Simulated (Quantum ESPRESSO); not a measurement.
# Carriers in SiO2, part 6 of 8

How do electrons and holes move in SiO2? Find the band edges, their curvature and the transport coefficients against doping.

Quantum ESPRESSO 7.5; DFT PBEsol, scalar-relativistic, plane waves, GBRV ultrasoft pseudopotentials.

So far, gap on the ground-state mesh (eV): step 2 (a first look on a coarse mesh) 5.28; step 3 (relaxing the structure) 5.65. The relaxed cell has a, b, c = 4.083, 5.042, 4.497 Å (conventional setting).

### 7. Search between mesh points

An extremum need not lie on a mesh point. Small steps around each candidate give slope and curvature, and a Newton step moves towards the true extremum.

Input file bands.in:

```
&CONTROL
  verbosity = 'high'
  calculation = 'bands'
  prefix      = 'x'
  outdir      = './tmp'
  pseudo_dir  = './pseudo'
/
&SYSTEM
  nbnd = 50
  ibrav       = 0
  nat         = 12
  ntyp        = 2
  ecutwfc     = 45.0
  ecutrho     = 270.0
  occupations = 'fixed'
/
&ELECTRONS
  diago_full_acc = .true.
  diago_thr_init = 1.0d-9
  conv_thr         = 1.0d-12
  mixing_beta      = 0.7
  electron_maxstep = 100
/
ATOMIC_SPECIES
 Si     28.0850  Si.upf
 O      15.9990  O.upf
CELL_PARAMETERS angstrom
     4.082524678    0.000000000    0.000000000
     0.000000000    5.042426514    0.000000000
     0.000000000    0.000000000    4.497098179
ATOMIC_POSITIONS crystal
 Si     0.500000000   0.347943477   0.750000000
 Si     0.000000000   0.152056523   0.250000000
 Si     0.500000000   0.652056523   0.250000000
 Si     0.000000000   0.847943477   0.750000000
 O      0.268368348   0.617174824   0.580176078
 O      0.768368348   0.882825176   0.419823922
 O      0.231631652   0.882825176   0.080176078
 O      0.731631652   0.617174824   0.919823922
 O      0.268368348   0.382825175   0.080176078
 O      0.768368348   0.117174825   0.919823922
 O      0.231631652   0.117174825   0.580176078
 O      0.731631652   0.382825175   0.419823922
K_POINTS crystal
 19
   0.300000000  0.000000000  0.000000000 1
   0.345390655  0.000000000  0.000000000 1
   0.300000000  0.056063114  0.000000000 1
   0.300000000  0.000000000  0.050000000 1
   0.332096040  0.039642608  0.000000000 1
   0.332096040 -0.039642608  0.000000000 1
   0.332096040  0.000000000  0.035355339 1
   0.332096040  0.000000000 -0.035355339 1
   0.300000000  0.039642608  0.035355339 1
   0.300000000  0.039642608 -0.035355339 1
   0.254609345  0.000000000  0.000000000 1
   0.300000000 -0.056063114  0.000000000 1
   0.300000000  0.000000000 -0.050000000 1
   0.267903960 -0.039642608  0.000000000 1
   0.267903960  0.039642608  0.000000000 1
   0.267903960  0.000000000 -0.035355339 1
   0.267903960  0.000000000  0.035355339 1
   0.300000000 -0.039642608 -0.035355339 1
   0.300000000 -0.039642608  0.035355339 1
```

On the command line:

```
$ OMP_NUM_THREADS=1 mpirun -n 8 pw.x -nk 8 -in bands.in > bands.out
```

Log:

```text
[banner, memory and clock lines left out]
Program PWSCF v.7.5

     Atomic positions and unit cell read from directory:
     ./tmp/x.save/

     Message from routine setup:
     using ibrav=0 with symmetry is DISCOURAGED, use correct ibrav instead

     G-vector sticks info

     bravais-lattice index     =            0
     lattice parameter (alat)  =       7.7149  a.u.
     unit-cell volume          =     624.7372 (a.u.)^3
     number of atoms/cell      =           12
     number of atomic types    =            2
     number of electrons       =        64.00
     number of Kohn-Sham states=           50
     kinetic-energy cutoff     =      45.0000  Ry
     charge density cutoff     =     270.0000  Ry
     Exchange-correlation= SLA  PW   PSX  PSC
                           (   1   4  10   8   0   0   0)

     celldm(1)=   7.714854  celldm(2)=   0.000000  celldm(3)=   0.000000
     celldm(4)=   0.000000  celldm(5)=   0.000000  celldm(6)=   0.000000

     crystal axes: (cart. coord. in units of alat)
               a(1) = (   1.000000   0.000000   0.000000 )
               a(2) = (   0.000000   1.235125   0.000000 )
               a(3) = (   0.000000   0.000000   1.101548 )

     reciprocal axes: (cart. coord. in units 2 pi/alat)
               b(1) = (  1.000000  0.000000  0.000000 )
               b(2) = (  0.000000  0.809635  0.000000 )
               b(3) = (  0.000000  0.000000  0.907813 )

     PseudoPot. # 1 for Si read from file:
     ./pseudo/Si.upf
     Pseudo is Ultrasoft + core correction, Zval =  4.0
     Using radial grid of  899 points,  6 beta functions with:
                l(1) =   0
                l(2) =   0
                l(3) =   1
                l(4) =   1
                l(5) =   2
                l(6) =   2
     Q(r) pseudized with  8 coefficients,  rinner =    0.900   0.900   0.900
                                                       0.900   0.900

     PseudoPot. # 2 for O  read from file:
     ./pseudo/O.upf
     Pseudo is Ultrasoft + core correction, Zval =  6.0
     Using radial grid of  737 points,  5 beta functions with:
                l(1) =   0
                l(2) =   0
                l(3) =   1
                l(4) =   1
                l(5) =   2
     Q(r) pseudized with  8 coefficients,  rinner =    0.900   0.900   0.900
                                                       0.900   0.900

     atomic species   valence    mass     pseudopotential
     Si                4.00    28.08500     Si( 1.00)
     O                 6.00    15.99900     O ( 1.00)

      8 Sym. Ops., with inversion, found ( 6 have fractional translation)

   Cartesian axes

     site n.     atom                  positions (alat units)
         1        Si     tau(   1) = (   0.5000000   0.4297535   0.8261612  )
         2        Si     tau(   2) = (   0.0000000   0.1878087   0.2753871  )
         3        Si     tau(   3) = (   0.5000000   0.8053710   0.2753871  )
         4        Si     tau(   4) = (   0.0000000   1.0473158   0.8261612  )
         5        O      tau(   5) = (   0.2683683   0.7622878   0.6390920  )
         6        O      tau(   6) = (   0.7683683   1.0903991   0.4624563  )
         7        O      tau(   7) = (   0.2316317   1.0903991   0.0883178  )
         8        O      tau(   8) = (   0.7316317   0.7622878   1.0132305  )
         9        O      tau(   9) = (   0.2683683   0.4728368   0.0883178  )
        10        O      tau(  10) = (   0.7683683   0.1447255   1.0132305  )
        11        O      tau(  11) = (   0.2316317   0.1447255   0.6390920  )
        12        O      tau(  12) = (   0.7316317   0.4728368   0.4624563  )

   Crystallographic axes

     site n.     atom                  positions (cryst. coord.)
         1        Si     tau(   1) = (  0.5000000  0.3479435  0.7500000  )
         2        Si     tau(   2) = (  0.0000000  0.1520565  0.2500000  )
         3        Si     tau(   3) = (  0.5000000  0.6520565  0.2500000  )
         4        Si     tau(   4) = (  0.0000000  0.8479435  0.7500000  )
         5        O      tau(   5) = (  0.2683683  0.6171748  0.5801761  )
         6        O      tau(   6) = (  0.7683683  0.8828252  0.4198239  )
         7        O      tau(   7) = (  0.2316317  0.8828252  0.0801761  )
         8        O      tau(   8) = (  0.7316317  0.6171748  0.9198239  )
         9        O      tau(   9) = (  0.2683683  0.3828252  0.0801761  )
        10        O      tau(  10) = (  0.7683683  0.1171748  0.9198239  )
        11        O      tau(  11) = (  0.2316317  0.1171748  0.5801761  )
        12        O      tau(  12) = (  0.7316317  0.3828252  0.4198239  )

     number of k points=    19
                       cart. coord. in units 2pi/alat
        k(    1) = (   0.3000000   0.0000000   0.0000000), wk =   0.1052632
        k(    2) = (   0.3453907   0.0000000   0.0000000), wk =   0.1052632
        k(    3) = (   0.3000000   0.0453907   0.0000000), wk =   0.1052632
        k(    4) = (   0.3000000   0.0000000   0.0453907), wk =   0.1052632
        k(    5) = (   0.3320960   0.0320960   0.0000000), wk =   0.1052632
        k(    6) = (   0.3320960  -0.0320960   0.0000000), wk =   0.1052632
        [...]

                       cryst. coord.
        k(    1) = (   0.3000000   0.0000000   0.0000000), wk =   0.1052632
        k(    2) = (   0.3453907   0.0000000   0.0000000), wk =   0.1052632
        k(    3) = (   0.3000000   0.0560631   0.0000000), wk =   0.1052632
        k(    4) = (   0.3000000   0.0000000   0.0500000), wk =   0.1052632
        k(    5) = (   0.3320960   0.0396426   0.0000000), wk =   0.1052632
        k(    6) = (   0.3320960  -0.0396426   0.0000000), wk =   0.1052632
        [...]

     Dense  grid:    46725 G-vectors     FFT dimensions: (  48,  50,  48)

     Smooth grid:    25513 G-vectors     FFT dimensions: (  36,  48,  40)

     Dynamical RAM for                 wfc:       2.43 MB

     Dynamical RAM for     wfc (w. buffer):       2.43 MB

     Dynamical RAM for           str. fact:       1.43 MB

     Dynamical RAM for           local pot:       0.00 MB

     Dynamical RAM for          nlocal pot:       8.55 MB

     Dynamical RAM for                qrad:       2.64 MB

     Dynamical RAM for          rho,v,vnew:       4.78 MB

     Dynamical RAM for           G-vectors:       2.87 MB

     Dynamical RAM for          h,s,v(r/c):       0.46 MB

     Dynamical RAM for          <psi|beta>:       0.13 MB

     Dynamical RAM for                 psi:       4.86 MB

     Dynamical RAM for                hpsi:       4.86 MB

     Dynamical RAM for                spsi:       4.86 MB

     Dynamical RAM for      wfcinit/wfcrot:       4.92 MB

     Dynamical RAM for           addusdens:      17.91 MB

     Check: negative core charge=   -0.000002

     The potential is recalculated from file :
     ./tmp/x.save/charge-density

     Starting wfcs are   48 randomized atomic wfcs +    2 random wfcs

     Band Structure Calculation
     Davidson diagonalization with overlap

     Computing kpt #:     1  of     3 on this pool

     Computing kpt #:     2  of     3 on this pool

     Computing kpt #:     3  of     3 on this pool

     ethr =  1.00E-09,  avg # of iterations = 56.7

     End of band structure calculation

          k = 0.3000 0.0000 0.0000 (  3172 PWs)   bands (ev):

   -11.3378  -9.6129  -8.5836  -8.2309  -8.1468  -7.9137  -7.5097  -7.4447
     0.0981   0.8763   1.0744   2.2241   2.9344   3.2739   3.9683   4.3376
     4.9464   5.0003   5.6154   5.7401   5.7975   7.0215   7.3052   7.7116
     8.1104   8.1867   8.3341   8.5750   9.1799   9.4349   9.8601   9.9928
    17.2049  17.5796  18.3947  18.8672  20.4488  20.8914  20.9093  21.3965
    21.6864  22.0824  22.6682  22.9448  23.3575  23.6444  24.3031  24.6172
    25.3418  25.3462

          k = 0.3454 0.0000 0.0000 (  3188 PWs)   bands (ev):

   -11.1853  -9.8160  -8.5241  -8.1745  -8.0581  -7.9956  -7.5909  -7.4921
     0.0468   0.6814   1.3320   2.1402   3.0092   3.3412   3.8803   4.2100
     4.7982   4.8514   5.8718   5.9198   5.9875   7.0620   7.2842   7.7683
     8.0636   8.2329   8.3297   8.3950   9.2780   9.4874   9.8466  10.0007
    17.4977  17.5413  18.4084  18.8049  20.4185  20.8017  21.0144  21.2121
    21.6015  22.2463  22.6098  22.7271  23.2744  23.5836  24.5590  24.7902
    25.3448  25.3879

          k = 0.3000 0.0454 0.0000 (  3174 PWs)   bands (ev):

   -11.3270  -9.6205  -8.5842  -8.3373  -8.0331  -7.9144  -7.5426  -7.4307
     0.1150   0.8518   1.1257   2.2397   2.9496   3.2880   3.8732   4.4256
     4.7341   5.1961   5.4595   5.8321   5.9094   6.9949   7.2708   7.6754
     8.0832   8.1710   8.3514   8.5910   9.1382   9.4416   9.8501   9.9728
[...]
25.1883  25.2920

          k = 0.3000 0.0000 0.0454 (  3184 PWs)   bands (ev):

[...]
17.2296  17.5651  18.4205  18.9044  20.3667  20.8274  20.8615  21.4686
    21.6683  22.0298  22.7093  22.9408  23.3280  23.7153  24.2775  24.6767
    25.1335  25.2652

     [... levels at further points cut ...]
          k = 0.3000-0.0321 0.0321 (  3178 PWs)   bands (ev):

   -11.3266  -9.6121  -8.5975  -8.2995  -8.0756  -7.9169  -7.5280  -7.4357
     0.1120   0.8718   1.0926   2.2356   2.8995   3.3329   3.8922   4.3602
     4.8405   5.1732   5.5053   5.7842   5.9000   7.0087   7.2783   7.6805
     8.0745   8.1432   8.3778   8.5966   9.1531   9.4349   9.8495   9.9805
    17.2307  17.5830  18.4257  18.9043  20.4077  20.8642  20.8797  21.4398
    21.6887  22.0695  22.6709  22.9637  23.3361  23.6878  24.2823  24.6356
    25.1803  25.2368

     XML data file, pseudopotentials, collected wavefunctions
```

Elapsed: 11 s, on 8 MPI ranks of Arm Neoverse V1, shared host; peak memory 0.09 GiB; 89 s of CPU time.

### 8. Search between mesh points

Input file bands.in:

```
&CONTROL
  verbosity = 'high'
  calculation = 'bands'
  prefix      = 'x'
  outdir      = './tmp'
  pseudo_dir  = './pseudo'
/
&SYSTEM
  nbnd = 50
  ibrav       = 0
  nat         = 12
  ntyp        = 2
  ecutwfc     = 45.0
  ecutrho     = 270.0
  occupations = 'fixed'
/
&ELECTRONS
  diago_full_acc = .true.
  diago_thr_init = 1.0d-9
  conv_thr         = 1.0d-12
  mixing_beta      = 0.7
  electron_maxstep = 100
/
ATOMIC_SPECIES
 Si     28.0850  Si.upf
 O      15.9990  O.upf
CELL_PARAMETERS angstrom
     4.082524678    0.000000000    0.000000000
     0.000000000    5.042426514    0.000000000
     0.000000000    0.000000000    4.497098179
ATOMIC_POSITIONS crystal
 Si     0.500000000   0.347943477   0.750000000
 Si     0.000000000   0.152056523   0.250000000
 Si     0.500000000   0.652056523   0.250000000
 Si     0.000000000   0.847943477   0.750000000
 O      0.268368348   0.617174824   0.580176078
 O      0.768368348   0.882825176   0.419823922
 O      0.231631652   0.882825176   0.080176078
 O      0.731631652   0.617174824   0.919823922
 O      0.268368348   0.382825175   0.080176078
 O      0.768368348   0.117174825   0.919823922
 O      0.231631652   0.117174825   0.580176078
 O      0.731631652   0.382825175   0.419823922
K_POINTS crystal
 19
   0.341623298  0.000000000  0.000000000 1
   0.356753517  0.000000000  0.000000000 1
   0.341623298  0.018687705  0.000000000 1
   0.341623298  0.000000000  0.016666667 1
   0.352321978  0.013214203  0.000000000 1
   0.352321978 -0.013214203  0.000000000 1
   0.352321978  0.000000000  0.011785113 1
   0.352321978  0.000000000 -0.011785113 1
   0.341623298  0.013214203  0.011785113 1
   0.341623298  0.013214203 -0.011785113 1
   0.326493080  0.000000000  0.000000000 1
   0.341623298 -0.018687705  0.000000000 1
   0.341623298  0.000000000 -0.016666667 1
   0.330924618 -0.013214203  0.000000000 1
   0.330924618  0.013214203  0.000000000 1
   0.330924618  0.000000000 -0.011785113 1
   0.330924618  0.000000000  0.011785113 1
   0.341623298 -0.013214203 -0.011785113 1
   0.341623298 -0.013214203  0.011785113 1
```

Log:

```text
[banner, memory and clock lines left out]
Program PWSCF v.7.5

     Atomic positions and unit cell read from directory:
     ./tmp/x.save/

     Message from routine setup:
     using ibrav=0 with symmetry is DISCOURAGED, use correct ibrav instead

     G-vector sticks info

     bravais-lattice index     =            0
     lattice parameter (alat)  =       7.7149  a.u.
     unit-cell volume          =     624.7372 (a.u.)^3
     number of atoms/cell      =           12
     number of atomic types    =            2
     number of electrons       =        64.00
[...]
k = 0.3568 0.0000 0.0000 (  3190 PWs)   bands (ev):

[...]
25.3494  25.4095

          k = 0.3416 0.0151 0.0000 (  3187 PWs)   bands (ev):

[...]
25.3362  25.3753

          k = 0.3416 0.0000 0.0151 (  3184 PWs)   bands (ev):

[...]
25.3043  25.4066

     [... levels at further points cut ...]
          k = 0.3416-0.0107 0.0107 (  3187 PWs)   bands (ev):

[...]
17.4764  17.5420  18.4136  18.8152  20.4154  20.8044  20.9970  21.2339
    21.6098  22.2323  22.6317  22.7323  23.2803  23.5953  24.5356  24.7772
    25.3167  25.3947

     XML data file, pseudopotentials, collected wavefunctions
```

It took 10 s on 8 MPI ranks; peak memory 0.09 GiB; 83 s of CPU time.

(Part 6 of 8 ends here.)

[Launcher and loader lines and one remark on files are left out of these logs.]

[Logs are printed without paths, hosts, clocks, repeated set-up lines and the standing remarks that a program may print on its own settings, such as how far it seeks lower states.]

[Hosts, paths, dates, database ids (printed as entryN), source tags and the programs' standing remarks are cut or masked in the printed files.]
